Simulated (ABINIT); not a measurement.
**Converging GW for SnS2 (I-42d) in ABINIT**

What does each rung of G0W0 on SnS2 (I-42d) cost, and what does it buy?

Program: ABINIT 10.8.3. Level of theory: PBEsol and many-body steps on it, plane waves. Results are calculated unless marked as measured.

## Step 1: Set-up

The structure is tetragonal, space group I-42d (No. 122). The conventional cell has a = 5.926 Å, b = 5.926 Å, c = 9.822 Å, α = 90.00°, β = 90.00°, γ = 90.00°. Nearest to Sn lie 4 S at 2.41 Å. Nearest to S lie 2 Sn at 2.41 Å. Farther neighbours and most contacts between anions are not listed.

The cell and positions are those that the Materials Project relaxed with its own functionals (PBE, PBE+U or r2SCAN), kept fixed. This is not the form that SnS2 usually takes at ambient conditions.

## Step 2: Empty states on the mesh, 2×2×2 mesh, 715 bands

This step: ABINIT 10.8.3; DFT, PBEsol, plane waves, norm-conserving pseudopotentials.

The sums over transitions need many empty states on a uniform mesh; this step solves for them.

Contents of run.abi:

```
acell 3*1.0 Angstrom
rprim 
  -2.963248524800 2.963248524800 4.911119357700
  2.963248524800 -2.963248524800 4.911119357700
  2.963248524800 2.963248524800 -4.911119357700
ntypat 2
znucl 50 16
natom 6
typat 1 1 2 2 2 2
xred 
  0.750000000000 0.250000000000 0.500000000000
  0.000000000000 0.000000000000 0.000000000000
  0.875000000000 0.880262000000 0.505262000000
  0.119738000000 0.625000000000 0.994738000000
  0.375000000000 0.369738000000 0.494738000000
  0.630262000000 0.125000000000 0.005262000000
pp_dirpath "pseudos"
pseudos "Sn.upf, S.upf"
ecut 38
ngkpt 2 2 2
nshiftk 1
shiftk 0 0 0
kptopt 1
chksymbreak 0
iscf -2
irdden 1
istwfk *1
nband 715
nbdbuf 64
tolwfr 1e-09
nstep 60
prtvol 0
indata_prefix "in"
outdata_prefix "out"
tmpdata_prefix "tmp"
```

Launch:

```bash
$ OMP_NUM_THREADS=1 mpirun -n 4 abinit run.abi > log
```

Numbers of over 12 decimals in the logs are rounded to 6 here.

Log:

```text
.Version 10.8.3 of ABINIT. v10.8.2 released Aug 2026.

 Symmetries : space group I-4 2 d (#122); Bravais tI (body-center tetrag.)
[... echo of the input left out ...]
== DATASET  1 ==================================================================
-   mpi_nproc: 4, omp_nthreads: 1 (-1 if OMP is not activated)

--- !DatasetInfo
iteration_state: {dtset: 1, }
dimensions: {natom: 6, nkpt: 4, mband: 715, nsppol: 1, nspinor: 1, nspden: 1, mpw: 13036, }
cutoff_energies: {ecut:  38.0, pawecutdg:  -1.0, }
[...]
5.06203    5.06207    5.08090    5.08100    5.09676    5.09936    5.09994    5.11644
   5.11689    5.11822    5.11964    5.12249    5.12547    5.12620    5.13387    5.14404
   5.15186    5.15581    5.16435
 prteigrs : prtvol=0 or 1, do not print more k-points.

== END DATASET(S) ==============================================================
================================================================================

 -outvars: echo values of variables after computation  --------
            nband         715
             nkpt           4
          spgroup         122
 [... the other variables as echoed above ...]

 Calculation completed.
```

Elapsed: 20 min, on 4 MPI ranks of Arm Neoverse V1, shared host; peak memory 1.4 GiB.

Numbers from this step:

* gap: 1.853 eV
* k of the valence top: 0, 0, 0
* k of the conduction bottom: 0, 0, 0
* least direct gap: 1.853 eV
* k points computed: 4
* lowest point of the top converged band, above the valence top: 127.2130 eV

On this mesh the gap is 1.853 eV.

The density comes from a self-consistent run that is not shown.

## Step 3: Screening, 2×2×2 mesh, 111 bands, screening to 50.3 eV

The RPA dielectric matrix is built and inverted for each q.

This step: RPA screening on PBEsol, plane waves, norm-conserving pseudopotentials.

run.abi: that of step 2 with these lines changed.

```diff
@@ -24,10 +24,11 @@
 chksymbreak 0
-iscf -2
-irdden 1
 istwfk *1
-nband 715
-nbdbuf 64
-tolwfr 1e-09
-nstep 60
-prtvol 0
+occopt 1
+irdwfk 1
+optdriver 3
+nband 111
+ecuteps 1.85
+inclvkb 2
+awtr 1
+symchi 1
 indata_prefix "in"
```

Log:

```text
.Version 10.8.3 of ABINIT. v10.8.2 released Aug 2026.

 Symmetries : space group I-4 2 d (#122); Bravais tI (body-center tetrag.)
[... echo of the input left out ...]
== DATASET  1 ==================================================================
-   mpi_nproc: 4, omp_nthreads: 1 (-1 if OMP is not activated)

--- !DatasetInfo
iteration_state: {dtset: 1, }
dimensions: {natom: 6, nkpt: 4, mband: 111, nsppol: 1, nspinor: 1, nspden: 1, mpw: 13036, }
cutoff_energies: {ecut:  38.0, pawecutdg:  -1.0, }
electrons: {nelect:   6.80000000E+01, charge:   0.00000000E+00, occopt:   1.00000000E+00, tsmear:   1.00000000E-02, }

 SCREENING: Calculation of the susceptibility and dielectric matrices

 Based on a program developped by R.W. Godby, V. Olevano, G. Onida, and L. Reining.
 Incorporated in ABINIT by V. Olevano, G.-M. Rignanese, and M. Torrent.
.Using double precision arithmetic ; gwpc =  8

[... cell and pseudopotentials left out ...]
--------------------------------------------------------------------------------

 ==== K-mesh for the wavefunctions ====
 Number of points in the irreducible wedge :     4
[... list of points left out ...]
 Together with  8 symmetry operations and time-reversal symmetry
 yields     8 points in the full Brillouin Zone.

 ==== Q-mesh for the screening function ====
 Number of points in the irreducible wedge :     4
[... list of points left out ...]
 Together with  8 symmetry operations and time-reversal symmetry
 yields     8 points in the full Brillouin Zone.

 setmesh: FFT mesh size selected  =    72x   72x   72
          total number of points  =       373248

 vcoul_init : cutoff-mode = AUXILIARY_FUNCTION
 q-points for optical limit:   1
     1)      0.000010    0.000020    0.000030

- screening: taking advantage of time-reversal symmetry
- Maximum band index for partially occupied states nbvw = 34
- Remaining bands to be divided among processors   nbcw = 77
- Number of bands treated by each node ~19

 Number of electrons calculated from density =   68.0000; Expected =   68.0000
 average of density, n =  0.058417
 r_s =    1.5988
 omega_plasma =   23.3144 [eV]

 calculating chi0 at frequencies [eV] :
  1    0.000000E+00    0.000000E+00
  2    0.000000E+00    2.331436E+01

--------------------------------------------------------------------------------
  q-point number  1        q = ( 0.000000, 0.000000, 0.000000) [r.l.u.]
--------------------------------------------------------------------------------
[... chi0 elements left out ...]
 For q-point:  0.000010 0.000020 0.000030
  dielectric constant =   6.1107
  dielectric constant without local fields =   7.7713

  Average fulfillment of the sum rule on Im[epsilon] for q-point    1 :     38.88  [%]
[... wings left out ...]
  q-point number  2        q = ( 0.500000, 0.000000, 0.000000) [r.l.u.]
--------------------------------------------------------------------------------
[... chi0 elements left out ...]
  Average fulfillment of the sum rule on Im[epsilon] for q-point    2 :     43.28  [%]

 [... 2 further q-points ...]
```

Run time: 2.3 min. Hardware: 4 MPI ranks; peak memory 5.7 GiB; 9 min of CPU time.

Numbers from this step:

- ε∞ with local fields, on this mesh, along the program's q direction: 6.111
- the same without local fields: 7.771
- plasma frequency: 23.31 eV
- plane waves in the screening matrix: 145

Local fields lower ε∞ by 21 %. On a Γ-centred mesh this coarse the value itself is usually too large, while a short band sum pulls it down.

## Step 4: 111 bands, 50.3 eV

The self-energy is evaluated for the states that the input lists, and the levels follow from it, in one-shot runs by the linearised quasiparticle equation.

This step: G0W0 on PBEsol, plane waves, norm-conserving pseudopotentials.

run.abi: that of step 3 with these lines changed.

```diff
@@ -27,8 +27,21 @@
 irdwfk 1
-optdriver 3
+optdriver 4
 nband 111
+gwcalctyp 0
+ecutsigx 38
+symsigma 1
+nkptgw 4
+kptgw 
+  0.0000000000 0.0000000000 0.0000000000
+  0.5000000000 0.0000000000 0.0000000000
+  0.5000000000 0.5000000000 0.0000000000
+  0.5000000000 0.5000000000 0.5000000000
+bdgw 
+  32 36
+  33 36
+  33 36
+  33 36
 ecuteps 1.85
-inclvkb 2
-awtr 1
-symchi 1
+irdscr 1
+ppmodel 1
 indata_prefix "in"
```

Log:

```text
.Version 10.8.3 of ABINIT. v10.8.2 released Aug 2026.

 Symmetries : space group I-4 2 d (#122); Bravais tI (body-center tetrag.)
[... echo of the input left out ...]
== DATASET  1 ==================================================================
-   mpi_nproc: 4, omp_nthreads: 1 (-1 if OMP is not activated)

--- !DatasetInfo
iteration_state: {dtset: 1, }
dimensions: {natom: 6, nkpt: 4, mband: 111, nsppol: 1, nspinor: 1, nspden: 1, mpw: 13036, }
cutoff_energies: {ecut:  38.0, pawecutdg:  -1.0, }
electrons: {nelect:   6.80000000E+01, charge:   0.00000000E+00, occopt:   1.00000000E+00, tsmear:   1.00000000E-02, }

 SIGMA: Calculation of the GW corrections

 Based on a program developped by R.W. Godby, V. Olevano, G. Onida, and L. Reining.
 Incorporated in ABINIT by V. Olevano, G.-M. Rignanese, and M. Torrent.
.Using double precision arithmetic ; gwpc =  8

[... cell and pseudopotentials left out ...]
--------------------------------------------------------------------------------

 ==== K-mesh for the wavefunctions ====
 Number of points in the irreducible wedge :     4
[... list of points left out ...]
 Together with  8 symmetry operations and time-reversal symmetry
 yields     8 points in the full Brillouin Zone.

 ==== Q-mesh for screening function ====
 Number of points in the irreducible wedge :     4
[... list of points left out ...]
 Together with  8 symmetry operations and time-reversal symmetry
 yields     8 points in the full Brillouin Zone.

 vcoul_init : cutoff-mode = AUXILIARY_FUNCTION
 q-points for optical limit:   1
     1)      0.000010    0.000020    0.000030
 setmesh: FFT mesh size selected  =   120x  120x  120
          total number of points  =      1728000

 Number of electrons calculated from density =   68.0000; Expected =   68.0000
 average of density, n =  0.058417
 r_s =    1.5988
 omega_plasma =   23.3144 [eV]

 === KS Band Gaps ===
  >>>> For spin  1
   Minimum direct gap =   1.8527 [eV], located at k-point      :   0.0000  0.0000  0.0000
   Fundamental gap    =   1.8527 [eV], Top of valence bands at :   0.0000  0.0000  0.0000
                                       Bottom of conduction at :   0.0000  0.0000  0.0000
 SIGMA fundamental parameters:
 PLASMON POLE MODEL  1
 number of plane-waves for SigmaX                13029
 number of plane-waves for SigmaC and W            145
 number of plane-waves for wavefunctions         13029
 number of bands                                   111
 number of independent spin polarizations            1
 number of spinorial components                      1
 number of k-points in IBZ                           4
 number of q-points in IBZ                           4
 number of symmetry operations                       8
 number of k-points in BZ                            8
 number of q-points in BZ                            8
 number of frequencies for dSigma/dE                 9
 frequency step for dSigma/dE [eV]                0.25
 number of omega for Sigma on real axis              0
 max omega for Sigma on real axis  [eV]           0.00
 zcut for avoiding poles [eV]                     0.10

 EPSILON^-1 parameters (SCR file):
 dimension of the eps^-1 matrix on file            145
 dimension of the eps^-1 matrix used               145
 number of plane-waves for wavefunctions         13029
 number of bands                                   111
 number of q-points in IBZ                           4
 number of frequencies                               2
 number of real frequencies                          1
 number of imag frequencies                          1

 matrix elements of self-energy operator (all in [eV])

 Perturbative Calculation

--- !SelfEnergy_ee
iteration_state: {dtset: 1, }
kpoint     : [   0.000,    0.000,    0.000, ]
spin       : 1
KS_gap     :    1.853
QP_gap     :    3.068
Delta_QP_KS:    1.215
data: !SigmaeeData |
     Band     E0 <VxcDFT>   SigX SigC(E0)      Z dSigC/dE  Sig(E)    E-E0       E
       32   2.038 -13.021 -15.536   2.449   0.782  -0.279 -13.073  -0.052   1.986
       33   2.038 -13.021 -15.536   2.449   0.782  -0.279 -13.073  -0.052   1.986
       34   2.303 -13.182 -15.762   2.517   0.781  -0.280 -13.231  -0.049   2.253
       35   4.155 -11.901  -7.897  -2.559   0.806  -0.240 -10.735   1.166   5.321
       36   5.327 -12.271  -7.908  -2.683   0.804  -0.243 -10.920   1.351   6.678

--- !SelfEnergy_ee
iteration_state: {dtset: 1, }
kpoint     : [   0.500,    0.000,    0.000, ]
spin       : 1
KS_gap     :    3.007
QP_gap     :    4.593
Delta_QP_KS:    1.586
data: !SigmaeeData |
     Band     E0 <VxcDFT>   SigX SigC(E0)      Z dSigC/dE  Sig(E)    E-E0       E
       33   1.842 -12.495 -15.430   2.742   0.777  -0.286 -12.645  -0.150   1.692
[...]
--- !SelfEnergy_ee
iteration_state: {dtset: 1, }
kpoint     : [   0.500,    0.500,    0.000, ]
spin       : 1
KS_gap     :    2.652
QP_gap     :    4.128
Delta_QP_KS:    1.476
data: !SigmaeeData |
     Band     E0 <VxcDFT>   SigX SigC(E0)      Z dSigC/dE  Sig(E)    E-E0       E
[...]
--- !SelfEnergy_ee
iteration_state: {dtset: 1, }
kpoint     : [   0.500,    0.500,    0.500, ]
spin       : 1
KS_gap     :    2.987
QP_gap     :    4.584
Delta_QP_KS:    1.597
data: !SigmaeeData |
     Band     E0 <VxcDFT>   SigX SigC(E0)      Z dSigC/dE  Sig(E)    E-E0       E
[...]
34   1.939 -12.427 -15.435   2.785   0.777  -0.287 -12.600  -0.173   1.766
       35   4.926 -12.828  -8.468  -2.593   0.806  -0.241 -11.404   1.424   6.349
       36   4.926 -12.828  -8.468  -2.593   0.806  -0.241 -11.404   1.424   6.349

 New Fermi energy :        1.391712E-01 Ha ,    3.787041E+00 eV

 === QP Band Gaps ===
  >>>> For spin  1
   Minimum direct gap =   3.0678 [eV], located at k-point      :   0.0000  0.0000  0.0000
   Fundamental gap    =   3.0678 [eV], Top of valence bands at :   0.0000  0.0000  0.0000
                                       Bottom of conduction at :   0.0000  0.0000  0.0000

== END DATASET(S) ==============================================================
================================================================================

 -outvars: echo values of variables after computation  --------
           etotal      0.0000000000E+00
            nband         111
             nkpt           4
          spgroup         122
 [... the other variables as echoed above ...]

 Calculation completed.
```

Elapsed: 61 s, on 4 MPI ranks; peak memory 6.8 GiB.

Numbers from this step:

```
G0W0 gap on the mesh                         : 3.068 eV
starting gap on the mesh                     : 1.853 eV
k of the valence top                         : 0, 0, 0
k of the conduction bottom                   : 0, 0, 0
Z at the valence top                         : 0.781
Z at the conduction bottom                   : 0.806
least direct G0W0 gap on the computed points : 3.068 eV
```

The gap on the mesh goes from 1.85 eV to 3.07 eV, a correction of +1.22 eV.

## Step 5: Screening, 2×2×2 mesh, 156 bands, screening to 68.6 eV

This step: RPA screening on PBEsol, plane waves, norm-conserving pseudopotentials.

run.abi: that of step 4 with these lines changed.

```diff
@@ -27,21 +27,8 @@
 irdwfk 1
-optdriver 4
-nband 111
-gwcalctyp 0
-ecutsigx 38
-symsigma 1
-nkptgw 4
-kptgw 
-  0.0000000000 0.0000000000 0.0000000000
-  0.5000000000 0.0000000000 0.0000000000
-  0.5000000000 0.5000000000 0.0000000000
-  0.5000000000 0.5000000000 0.5000000000
-bdgw 
-  32 36
-  33 36
-  33 36
-  33 36
-ecuteps 1.85
-irdscr 1
-ppmodel 1
+optdriver 3
+nband 156
+ecuteps 2.52
+inclvkb 2
+awtr 1
+symchi 1
 indata_prefix "in"
```

Log:

```text
.Version 10.8.3 of ABINIT. v10.8.2 released Aug 2026.

 Symmetries : space group I-4 2 d (#122); Bravais tI (body-center tetrag.)
[... echo of the input left out ...]
== DATASET  1 ==================================================================
-   mpi_nproc: 4, omp_nthreads: 1 (-1 if OMP is not activated)

--- !DatasetInfo
iteration_state: {dtset: 1, }
dimensions: {natom: 6, nkpt: 4, mband: 156, nsppol: 1, nspinor: 1, nspden: 1, mpw: 13036, }
cutoff_energies: {ecut:  38.0, pawecutdg:  -1.0, }
electrons: {nelect:   6.80000000E+01, charge:   0.00000000E+00, occopt:   1.00000000E+00, tsmear:   1.00000000E-02, }

 SCREENING: Calculation of the susceptibility and dielectric matrices

 Based on a program developped by R.W. Godby, V. Olevano, G. Onida, and L. Reining.
 Incorporated in ABINIT by V. Olevano, G.-M. Rignanese, and M. Torrent.
.Using double precision arithmetic ; gwpc =  8

[... cell and pseudopotentials left out ...]
--------------------------------------------------------------------------------

 ==== K-mesh for the wavefunctions ====
 Number of points in the irreducible wedge :     4
[... list of points left out ...]
 Together with  8 symmetry operations and time-reversal symmetry
 yields     8 points in the full Brillouin Zone.

 ==== Q-mesh for the screening function ====
 Number of points in the irreducible wedge :     4
[... list of points left out ...]
 Together with  8 symmetry operations and time-reversal symmetry
 yields     8 points in the full Brillouin Zone.

 setmesh: FFT mesh size selected  =    72x   72x   72
          total number of points  =       373248

 vcoul_init : cutoff-mode = AUXILIARY_FUNCTION
 q-points for optical limit:   1
     1)      0.000010    0.000020    0.000030

- screening: taking advantage of time-reversal symmetry
- Maximum band index for partially occupied states nbvw = 34
- Remaining bands to be divided among processors   nbcw = 122
- Number of bands treated by each node ~30

 Number of electrons calculated from density =   68.0000; Expected =   68.0000
 average of density, n =  0.058417
 r_s =    1.5988
 omega_plasma =   23.3144 [eV]

 calculating chi0 at frequencies [eV] :
  1    0.000000E+00    0.000000E+00
  2    0.000000E+00    2.331436E+01

--------------------------------------------------------------------------------
  q-point number  1        q = ( 0.000000, 0.000000, 0.000000) [r.l.u.]
--------------------------------------------------------------------------------
[... chi0 elements left out ...]
 For q-point:  0.000010 0.000020 0.000030
  dielectric constant =   6.0685
  dielectric constant without local fields =   7.7888

  Average fulfillment of the sum rule on Im[epsilon] for q-point    1 :     48.11  [%]
[... wings left out ...]
  q-point number  2        q = ( 0.500000, 0.000000, 0.000000) [r.l.u.]
--------------------------------------------------------------------------------
[... chi0 elements left out ...]
  Average fulfillment of the sum rule on Im[epsilon] for q-point    2 :     52.30  [%]

 [... 2 further q-points ...]
```

Wall time 3 min (4 MPI ranks); peak memory 6.8 GiB; 12 min of CPU time.

Numbers from this step:

| Property | Result |
| --- | --- |
| ε∞ with local fields, on this mesh, along the program's q direction | 6.069 |
| the same without local fields | 7.789 |
| plasma frequency | 23.31 eV |
| plane waves in the screening matrix | 223 |

[end of part 1 of 2]

[Paths, hosts, dates, memory and timing lines, banners, echoed tables and standing remarks are left out of the program output.]

[Logs are printed without paths, hosts, clocks, repeated set-up lines and the standing remarks that a program may print on its own settings, such as how far it seeks lower states.]

[Runs of the session that timed out or met a known fault of the program may be left out.]

[Hosts, paths, dates, database ids (printed as entryN), source tags and the programs' standing remarks are cut or masked in the printed files.]

[G0W0 gaps are taken among the corrected bands and points alone; a level outside them can change the order at an edge.]

[Where the unnamed code stands beside ABINIT at settings called matched, ABINIT's density can come from a denser mesh and the files from another edition; pairs whose starting gaps differed by over 0.03 eV were left out, so agreement reads better than it is.]
